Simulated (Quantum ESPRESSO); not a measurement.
# Collinear magnetic orders of SrMn2As2 with Quantum ESPRESSO

Aim: find out which collinear order of SrMn2As2 costs least.

Main program and level: Quantum ESPRESSO 7.5; PBE; plane waves with GBRV 1.5 PBE potentials, no spin-orbit coupling.

Experimental background.

“Incommensurate and commensurate antiferromagnetic states in CaMn2As2 and SrMn2As2 revealed by 75As NMR” (2021, arxiv:2112.00836) quotes from earlier work for SrMn2As2, trigonal CaAl2Si2-type (single crystal, earlier work, 5 K): moment (ordered moment per Mn, collinear Neel AFM, in ab plane) 3.6 μB [literature value cited from earlier neutron diffraction work].

## (1) The starting structure

It takes space group P-3m1 (No. 164, trigonal). The conventional cell has a = 4.076 Å, b = 4.076 Å, c = 7.351 Å, α = 90.00°, β = 90.00°, γ = 120.00°. Nearest to Sr lie 6 As at 3.14 Å. Nearest to Mn lie 4 As at 2.43 to 2.48 Å. As has 4 Mn at 2.43 to 2.48 Å and 3 Sr at 3.14 Å nearest. Farther neighbours are not listed.

The cell comes from Materials Project 2023-11-01, a database of computed structures, and need not be the stable phase.

## (2) Run 1 (ferro ++)

The signs are those of the starting moments on the seeded atoms, the atoms that are given a moment.

Input file pw.in:

```
&CONTROL
  calculation = 'scf'
  prefix = 'pwscf'
  outdir = './tmp'
  pseudo_dir = './pseudo'
  disk_io = 'nowf'
  tprnfor = .true.
  tstress = .true.
/
&SYSTEM
  ibrav = 0
  celldm(1) = 8
  nat = 5
  ntyp = 3
  ecutwfc = 40
  ecutrho = 280
  nbnd = 38
  occupations = 'smearing'
  smearing = 'fd'
  degauss = 0.00734986
  nspin = 2
  starting_magnetization(1) = 0
  starting_magnetization(2) = 0.2333
  starting_magnetization(3) = 0
/
&ELECTRONS
  conv_thr = 1d-08
  electron_maxstep = 150
  mixing_beta = 0.3
/
ATOMIC_SPECIES
Sr     87.6200 sr_pbe_v1.uspp.F.UPF
Mn     54.9380 mn_pbe_v1.5.uspp.F.UPF
As     74.9216 as_pbe_v1.uspp.F.UPF
CELL_PARAMETERS alat
   0.9628886845732    0.0000000000000    0.0000000000000
  -0.4814443422984    0.8338860618582    0.0000000000000
   0.0000000000000    0.0000000000000    1.7365324055280
ATOMIC_POSITIONS crystal
Sr      0.0000000000    0.0000000000    0.0000000000
Mn      0.6666666700    0.3333333300    0.3876830000
Mn      0.3333333300    0.6666666700    0.6123170000
As      0.6666666700    0.3333333300    0.7179570000
As      0.3333333300    0.6666666700    0.2820430000
K_POINTS automatic
8 8 4 0 0 0
```

The run is started by

```console
$ OMP_NUM_THREADS=1 mpirun -n 4 pw.x -nk 4 -in pw.in > pw.out
```

What it wrote:

```text
Program PWSCF v.7.5 starts

     Message from routine setup:
     using ibrav=0 with symmetry is DISCOURAGED, use correct ibrav instead

     K-points division:     npool     =       4
     Subspace diagonalization in iterative solution of the eigenvalue problem:

     G-vector sticks info
     --------------------
     sticks:   dense  smooth     PW     G-vecs:    dense   smooth      PW
     Sum        1147     649    199                56575    24427    3949

     Using Slab Decomposition

     bravais-lattice index     =            0
     lattice parameter (alat)  =       8.0000  a.u.
     unit-cell volume          =     713.8972 (a.u.)^3
     number of atoms/cell      =            5
     number of atomic types    =            3
     number of electrons       =        50.00
     number of Kohn-Sham states=           38
     kinetic-energy cutoff     =      40.0000  Ry
     charge density cutoff     =     280.0000  Ry
     scf convergence threshold =      1.0E-08
     mixing beta               =       0.3000
     number of iterations used =            8  plain     mixing
     Exchange-correlation= SLA  PW   PBE  PBE
                           (   1   4   3   4   0   0   0)

     celldm(1)=   8.000000  celldm(2)=   0.000000  celldm(3)=   0.000000
     celldm(4)=   0.000000  celldm(5)=   0.000000  celldm(6)=   0.000000

     crystal axes: (cart. coord. in units of alat)
               a(1) = (   0.962889   0.000000   0.000000 )
               a(2) = (  -0.481444   0.833886   0.000000 )
               a(3) = (   0.000000   0.000000   1.736532 )

     reciprocal axes: (cart. coord. in units 2 pi/alat)
               b(1) = (  1.038542  0.599602 -0.000000 )
               b(2) = (  0.000000  1.199205  0.000000 )
               b(3) = (  0.000000 -0.000000  0.575860 )

     PseudoPot. # 1 for Sr read from file:
     sr_pbe_v1.uspp.F.UPF
     Pseudo is Ultrasoft + core correction, Zval = 10.0
     Generated by new atomic code, or converted to UPF format
     Using radial grid of  883 points,  6 beta functions with:
                l(1) =   0
                l(2) =   0
                l(3) =   1
                l(4) =   1
                l(5) =   2
                l(6) =   2
     Q(r) pseudized with  6 coefficients,  rinner =    1.400   1.400   1.400
                                                       1.400   1.400

     PseudoPot. # 2 for Mn read from file:
     mn_pbe_v1.5.uspp.F.UPF
     Pseudo is Ultrasoft + core correction, Zval = 15.0
     Generated by new atomic code, or converted to UPF format
     Using radial grid of  859 points,  6 beta functions with:
                l(1) =   0
                l(2) =   0
                l(3) =   1
                l(4) =   1
                l(5) =   2
                l(6) =   2
     Q(r) pseudized with  8 coefficients,  rinner =    0.950   0.950   0.950
                                                       0.950   0.950

     PseudoPot. # 3 for As read from file:
     as_pbe_v1.uspp.F.UPF
     Pseudo is Ultrasoft + core correction, Zval =  5.0
     Generated by new atomic code, or converted to UPF format
     Using radial grid of  875 points,  6 beta functions with:
                l(1) =   0
                l(2) =   0
                l(3) =   1
                l(4) =   1
                l(5) =   2
                l(6) =   2
     Q(r) pseudized with  8 coefficients,  rinner =    1.300   1.300   1.300
                                                       1.300   1.300

     atomic species   valence    mass     pseudopotential
     Sr               10.00    87.62000     Sr( 1.00)
     Mn               15.00    54.93800     Mn( 1.00)
     As                5.00    74.92160     As( 1.00)

     Starting magnetic structure
     atomic species   magnetization
     Sr              0.000
     Mn              0.233
     As              0.000

     12 Sym. Ops., with inversion, found

   Cartesian axes

     site n.     atom                  positions (alat units)
         1        Sr     tau(   1) = (   0.0000000   0.0000000   0.0000000  )
         2        Mn     tau(   2) = (   0.4814443   0.2779620   0.6732241  )
         3        Mn     tau(   3) = (  -0.0000000   0.5559240   1.0633083  )
         4        As     tau(   4) = (   0.4814443   0.2779620   1.2467556  )
         5        As     tau(   5) = (  -0.0000000   0.5559240   0.4897768  )

     number of k points=    35  Fermi-Dirac smearing, width (Ry)=  0.0073
                       cart. coord. in units 2pi/alat
        k(    1) = (   0.0000000   0.0000000   0.0000000), wk =   0.0039062
        k(    2) = (   0.0000000   0.0000000   0.1439651), wk =   0.0078125
        k(    3) = (   0.0000000   0.0000000  -0.2879301), wk =   0.0039062
        k(    4) = (   0.0000000   0.1499006   0.0000000), wk =   0.0234375
        k(    5) = (   0.0000000   0.1499006   0.1439651), wk =   0.0234375
        [... 30 further k-points ...]

     Dense  grid:    56575 G-vectors     FFT dimensions: (  45,  45,  75)

     Smooth grid:    24427 G-vectors     FFT dimensions: (  32,  32,  60)

     Check: negative core charge=   -0.000020
     Generating pointlists ...
     new r_m :   0.3056 (alat units)  2.4450 (a.u.) for type    1
     new r_m :   0.2366 (alat units)  1.8927 (a.u.) for type    2
     new r_m :   0.2366 (alat units)  1.8927 (a.u.) for type    3

     Initial potential from superposition of free atoms

     starting charge      48.9657, renormalised to      50.0000

     negative rho (up, down):  3.229E-02 3.230E-02
     Starting wfcs are   47 randomized atomic wfcs

     Self-consistent Calculation

     iteration #  1     ecut=    40.00 Ry     beta= 0.30
     Davidson diagonalization with overlap
     ethr =  1.00E-02,  avg # of iterations =  3.0

     negative rho (up, down):  3.205E-02 3.207E-02

     total energy              =    -572.96852521 Ry
     estimated scf accuracy    <       1.38962190 Ry

     total magnetization       =     5.99 Bohr mag/cell
     absolute magnetization    =     6.26 Bohr mag/cell

     iteration #  2     ecut=    40.00 Ry     beta= 0.30
     Davidson diagonalization with overlap
     ethr =  2.78E-03,  avg # of iterations =  2.3

     negative rho (up, down):  3.203E-02 3.206E-02

     total energy              =    -573.07670972 Ry
     estimated scf accuracy    <       1.11306846 Ry

     total magnetization       =     5.25 Bohr mag/cell
     absolute magnetization    =     5.98 Bohr mag/cell

     iteration #  3     ecut=    40.00 Ry     beta= 0.30
     Davidson diagonalization with overlap
     ethr =  2.23E-03,  avg # of iterations =  1.2

     negative rho (up, down):  3.208E-02 3.212E-02

     total energy              =    -573.23805637 Ry
     estimated scf accuracy    <       0.31353859 Ry

     total magnetization       =     6.32 Bohr mag/cell
     absolute magnetization    =     6.73 Bohr mag/cell

     [... further iterations left out ...]

     iteration # 12     ecut=    40.00 Ry     beta= 0.30
     Davidson diagonalization with overlap
     ethr =  6.42E-10,  avg # of iterations =  3.3

     negative rho (up, down):  3.262E-02 3.272E-02

     total energy              =    -573.27303368 Ry
     estimated scf accuracy    <       0.00000016 Ry

     total magnetization       =     5.93 Bohr mag/cell
     absolute magnetization    =     6.53 Bohr mag/cell

     iteration # 13     ecut=    40.00 Ry     beta= 0.30
     Davidson diagonalization with overlap
     ethr =  3.23E-10,  avg # of iterations =  2.0

     negative rho (up, down):  3.262E-02 3.272E-02

     total energy              =    -573.27303385 Ry
     estimated scf accuracy    <       0.00000004 Ry

     total magnetization       =     5.93 Bohr mag/cell
     absolute magnetization    =     6.53 Bohr mag/cell

     iteration # 14     ecut=    40.00 Ry     beta= 0.30
     Davidson diagonalization with overlap
     ethr =  8.31E-11,  avg # of iterations =  2.4

     negative rho (up, down):  3.262E-02 3.272E-02

     total energy              =    -573.27303391 Ry
     estimated scf accuracy    <       0.00000002 Ry

     total magnetization       =     5.92 Bohr mag/cell
     absolute magnetization    =     6.53 Bohr mag/cell

     iteration # 15     ecut=    40.00 Ry     beta= 0.30
     Davidson diagonalization with overlap
     ethr =  4.39E-11,  avg # of iterations =  2.1

     negative rho (up, down):  3.262E-02 3.272E-02

     Magnetic moment per site  (integrated on atomic sphere of radius R)
     atom   1 (R=0.306)  charge=  8.1449  magn=  0.0120
     atom   2 (R=0.237)  charge= 13.0958  magn=  2.7990
     atom   3 (R=0.237)  charge= 13.0958  magn=  2.7990
     atom   4 (R=0.237)  charge=  2.7002  magn= -0.0933
     atom   5 (R=0.237)  charge=  2.7002  magn= -0.0933

     End of self-consistent calculation

     [... lines left out ...]
     the Fermi energy is     9.6894 ev

!    total energy              =    -573.27303395 Ry
     estimated scf accuracy    <          1.3E-09 Ry
     smearing contrib. (-TS)   =      -0.01137981 Ry
     internal energy E=F+TS    =    -573.26165414 Ry

     The total energy is F=E-TS. E is the sum of the following terms:
     one-electron contribution =    -358.79545508 Ry
     hartree contribution      =     196.57876986 Ry
     xc contribution           =    -134.80179906 Ry
     ewald contribution        =    -276.24316987 Ry

     total magnetization       =     5.92 Bohr mag/cell
     absolute magnetization    =     6.53 Bohr mag/cell

     convergence has been achieved in  15 iterations

     negative rho (up, down):  3.262E-02 3.272E-02

     Forces acting on atoms (cartesian axes, Ry/au):

     atom    1 type  1   force =     0.00000000    0.00000000    0.00000000
     atom    2 type  2   force =     0.00000000   -0.00000000    0.00049630
     atom    3 type  2   force =    -0.00000000    0.00000000   -0.00049630
     atom    4 type  3   force =     0.00000000   -0.00000000    0.00240041
     atom    5 type  3   force =    -0.00000000   -0.00000000   -0.00240041

     Total force =     0.003466     Total SCF correction =     0.000084

     Computing stress (Cartesian axis) and pressure

     negative rho (up, down):  3.262E-02 3.272E-02
          total   stress  (Ry/bohr**3)                   (kbar)     P=        1.89
   0.00000956   0.00000000   0.00000000            1.41        0.00        0.00
   0.00000000   0.00000956   0.00000000            0.00        1.41        0.00
  -0.00000000  -0.00000000   0.00001951           -0.00       -0.00        2.87

=------------------------------------------------------------------------------=
   JOB DONE.
=------------------------------------------------------------------------------=
```

It took 63 s on 4 MPI ranks of Arm Neoverse V1, shared host; peak memory 0.65 GiB; 4.2 min of CPU time.

Spin moment in the atom's sphere by atom:

```
atom  spin moment in the atom's sphere (μB)
 Sr1                                   0.01
 Mn2                                   2.80
 Mn3                                   2.80
 As4                                  -0.09
 As5                                  -0.09
```

Numbers from this step:

- smearing term TS: 0.1548 eV
- pressure: 0.1894 GPa
- magnetization: 5.924 μB
- absolute magnetization: 6.527 μB
- final state: ferromagnetic

Spin density in the ac plane at fractional y = 0.333, with atoms of Mn and As within 0.2 Å of it.

Values in e/Å³, 24 rows by 14 columns, each cell a mean:
```
 0.0  0.0  0.0  0.0  0.0  0.0  0.0  0.0  0.0  0.0  0.0  0.0  0.0  0.0
 0.0  0.0  0.0  0.0  0.0  0.0  0.0  0.0  0.0  0.0  0.0  0.0  0.0  0.0
 0.0  0.0  0.0  0.0  0.0  0.0  0.0  0.0  0.0  0.0  0.0  0.0  0.0  0.0
 0.0  0.0  0.0  0.0  0.0  0.0  0.0  0.0  0.0  0.0  0.0  0.0  0.0  0.0
 0.0  0.0  0.0  0.0  0.0  0.0  0.0  0.0  0.0  0.0  0.0  0.0  0.0  0.0
 0.0  0.0  0.0  0.0  0.0  0.0  0.0  0.0  0.0  0.0  0.0  0.0  0.0  0.0
 0.0  0.0  0.0  0.0  0.0  0.0  0.0  0.0  0.0 -0.1  0.0  0.0  0.0  0.0
 0.0  0.0  0.0  0.0  0.0  0.0  0.0  0.0  0.0  0.0  0.0  0.0  0.0  0.0
 0.0  0.1  0.1  0.1  0.0  0.0  0.0  0.0  0.0  0.0  0.0  0.0  0.0  0.0
 0.0  0.1  0.1  0.1  0.0  0.0  0.0  0.0  0.0  0.0  0.0  0.0  0.0  0.0
 0.0  0.0  0.0  0.0  0.0  0.0  0.0  0.0  0.0  0.0  0.0  0.0  0.0  0.0
 0.0  0.0  0.0  0.0  0.0  0.0  0.0  0.0  0.1  0.2  0.1  0.0  0.0  0.0
 0.0  0.0  0.0  0.0  0.0  0.0  0.1  0.2  0.5  0.9  0.5  0.2  0.1  0.0
 0.0  0.0  0.0  0.0  0.0  0.0  0.2  0.6  1.9  3.2  1.9  0.6  0.2  0.0
 0.0  0.0  0.0  0.0  0.0  0.1  0.3  1.1  3.6  4.4  3.5  1.1  0.2  0.1
 0.0  0.0  0.0  0.0  0.0  0.1  0.2  0.7  2.0  3.2  1.9  0.6  0.2  0.1
 0.0  0.0  0.0  0.0  0.0  0.0  0.1  0.2  0.6  0.9  0.6  0.2  0.1  0.0
 0.0  0.0  0.0  0.0  0.0  0.0  0.0  0.1  0.2  0.2  0.2  0.1  0.0  0.0
 0.0  0.0  0.0  0.0  0.0  0.0  0.0  0.0  0.1  0.1  0.1  0.0  0.0  0.0
 0.0  0.0  0.0  0.0  0.0  0.0  0.0  0.0  0.0  0.0  0.0  0.0  0.0  0.0
 0.0  0.0  0.0  0.0  0.0  0.0  0.0  0.0  0.0  0.0  0.0  0.0  0.0  0.0
 0.0  0.0  0.0  0.0  0.0  0.0  0.0  0.0  0.0  0.0  0.0  0.0  0.0  0.0
 0.0  0.0  0.0  0.0  0.0  0.0  0.0  0.0  0.0  0.0  0.0  0.0  0.0  0.0
 0.0  0.0  0.0  0.0  0.0  0.0  0.0  0.0  0.0  0.0  0.0  0.0  0.0  0.0
```
Columns run along a (4.1 Å), rows up along c (7.4 Å). Atoms in or near the plane, at fractional coordinates: Mn at (0.67, 0.39), As at (0.67, 0.72).

Valence density in the ac plane at fractional y = 0.333, with atoms of Mn and As within 0.2 Å of it. It is the smooth field of the valence electrons, not physical close to the nuclei.

Values in e/Å³, 24 rows by 14 columns, each cell a mean:
```
 0  0  0  0  0  0  0  0  0  0  0  0  0  0
 0  0  0  0  0  0  0  0  0  0  0  0  0  0
 0  0  0  0  0  0  0  0  0  0  0  0  0  0
 0  0  0  0  0  0  0  0  0  0  0  0  0  0
 0  0  0  0  0  0  0  1  1  0  1  1  0  0
 0  0  0  0  0  0  0  1  0  0  0  1  0  0
 0  0  0  0  0  0  1  0  1  3  1  0  1  0
 0  0  0  0  0  0  1  0  0  1  0  0  1  0
 0  0  0  0  0  0  0  1  1  0  1  1  0  0
 0  0  0  0  0  0  0  0  1  1  1  0  0  0
 0  0  0  0  0  0  0  0  0  0  0  0  0  0
 0  0  0  0  0  0  0  0  1  1  1  0  0  0
 0  0  0  0  0  0  0  1  2  4  2  1  0  0
 0  0  0  0  0  0  1  3 11 16 11  3  1  0
 0  0  0  0  0  0  1  5 17 11 16  5  1  0
 0  0  0  0  0  0  1  3 12 16 12  3  1  0
 0  0  0  0  0  0  0  1  3  4  3  1  0  0
 0  0  0  0  0  0  0  0  0  1  0  0  0  0
 0  0  0  0  0  0  0  0  0  0  0  0  0  0
 0  0  0  0  0  0  0  0  0  0  0  0  0  0
 0  0  0  0  0  0  0  0  0  0  0  0  0  0
 0  0  0  0  0  0  0  0  0  0  0  0  0  0
 0  0  0  0  0  0  0  0  0  0  0  0  0  0
 0  0  0  0  0  0  0  0  0  0  0  0  0  0
```
Columns run along a (4.1 Å), rows up along c (7.4 Å). Atoms in or near the plane, at fractional coordinates: Mn at (0.67, 0.39), As at (0.67, 0.72).

[end of part 1 of 3]

[Logs and program files are shortened in this print: banners, set-up blocks, solver, clock and traceback lines can be left out without a mark of their own.]

[Logs are printed without paths, hosts, clocks, repeated set-up lines and the standing remarks that a program may print on its own settings, such as how far it seeks lower states.]

[Hosts, paths, dates, database ids (printed as entryN), source tags and the programs' standing remarks are cut or masked in the printed files.]

[Where a cell is said to come from a database of computed structures, the database is the Materials Project.]
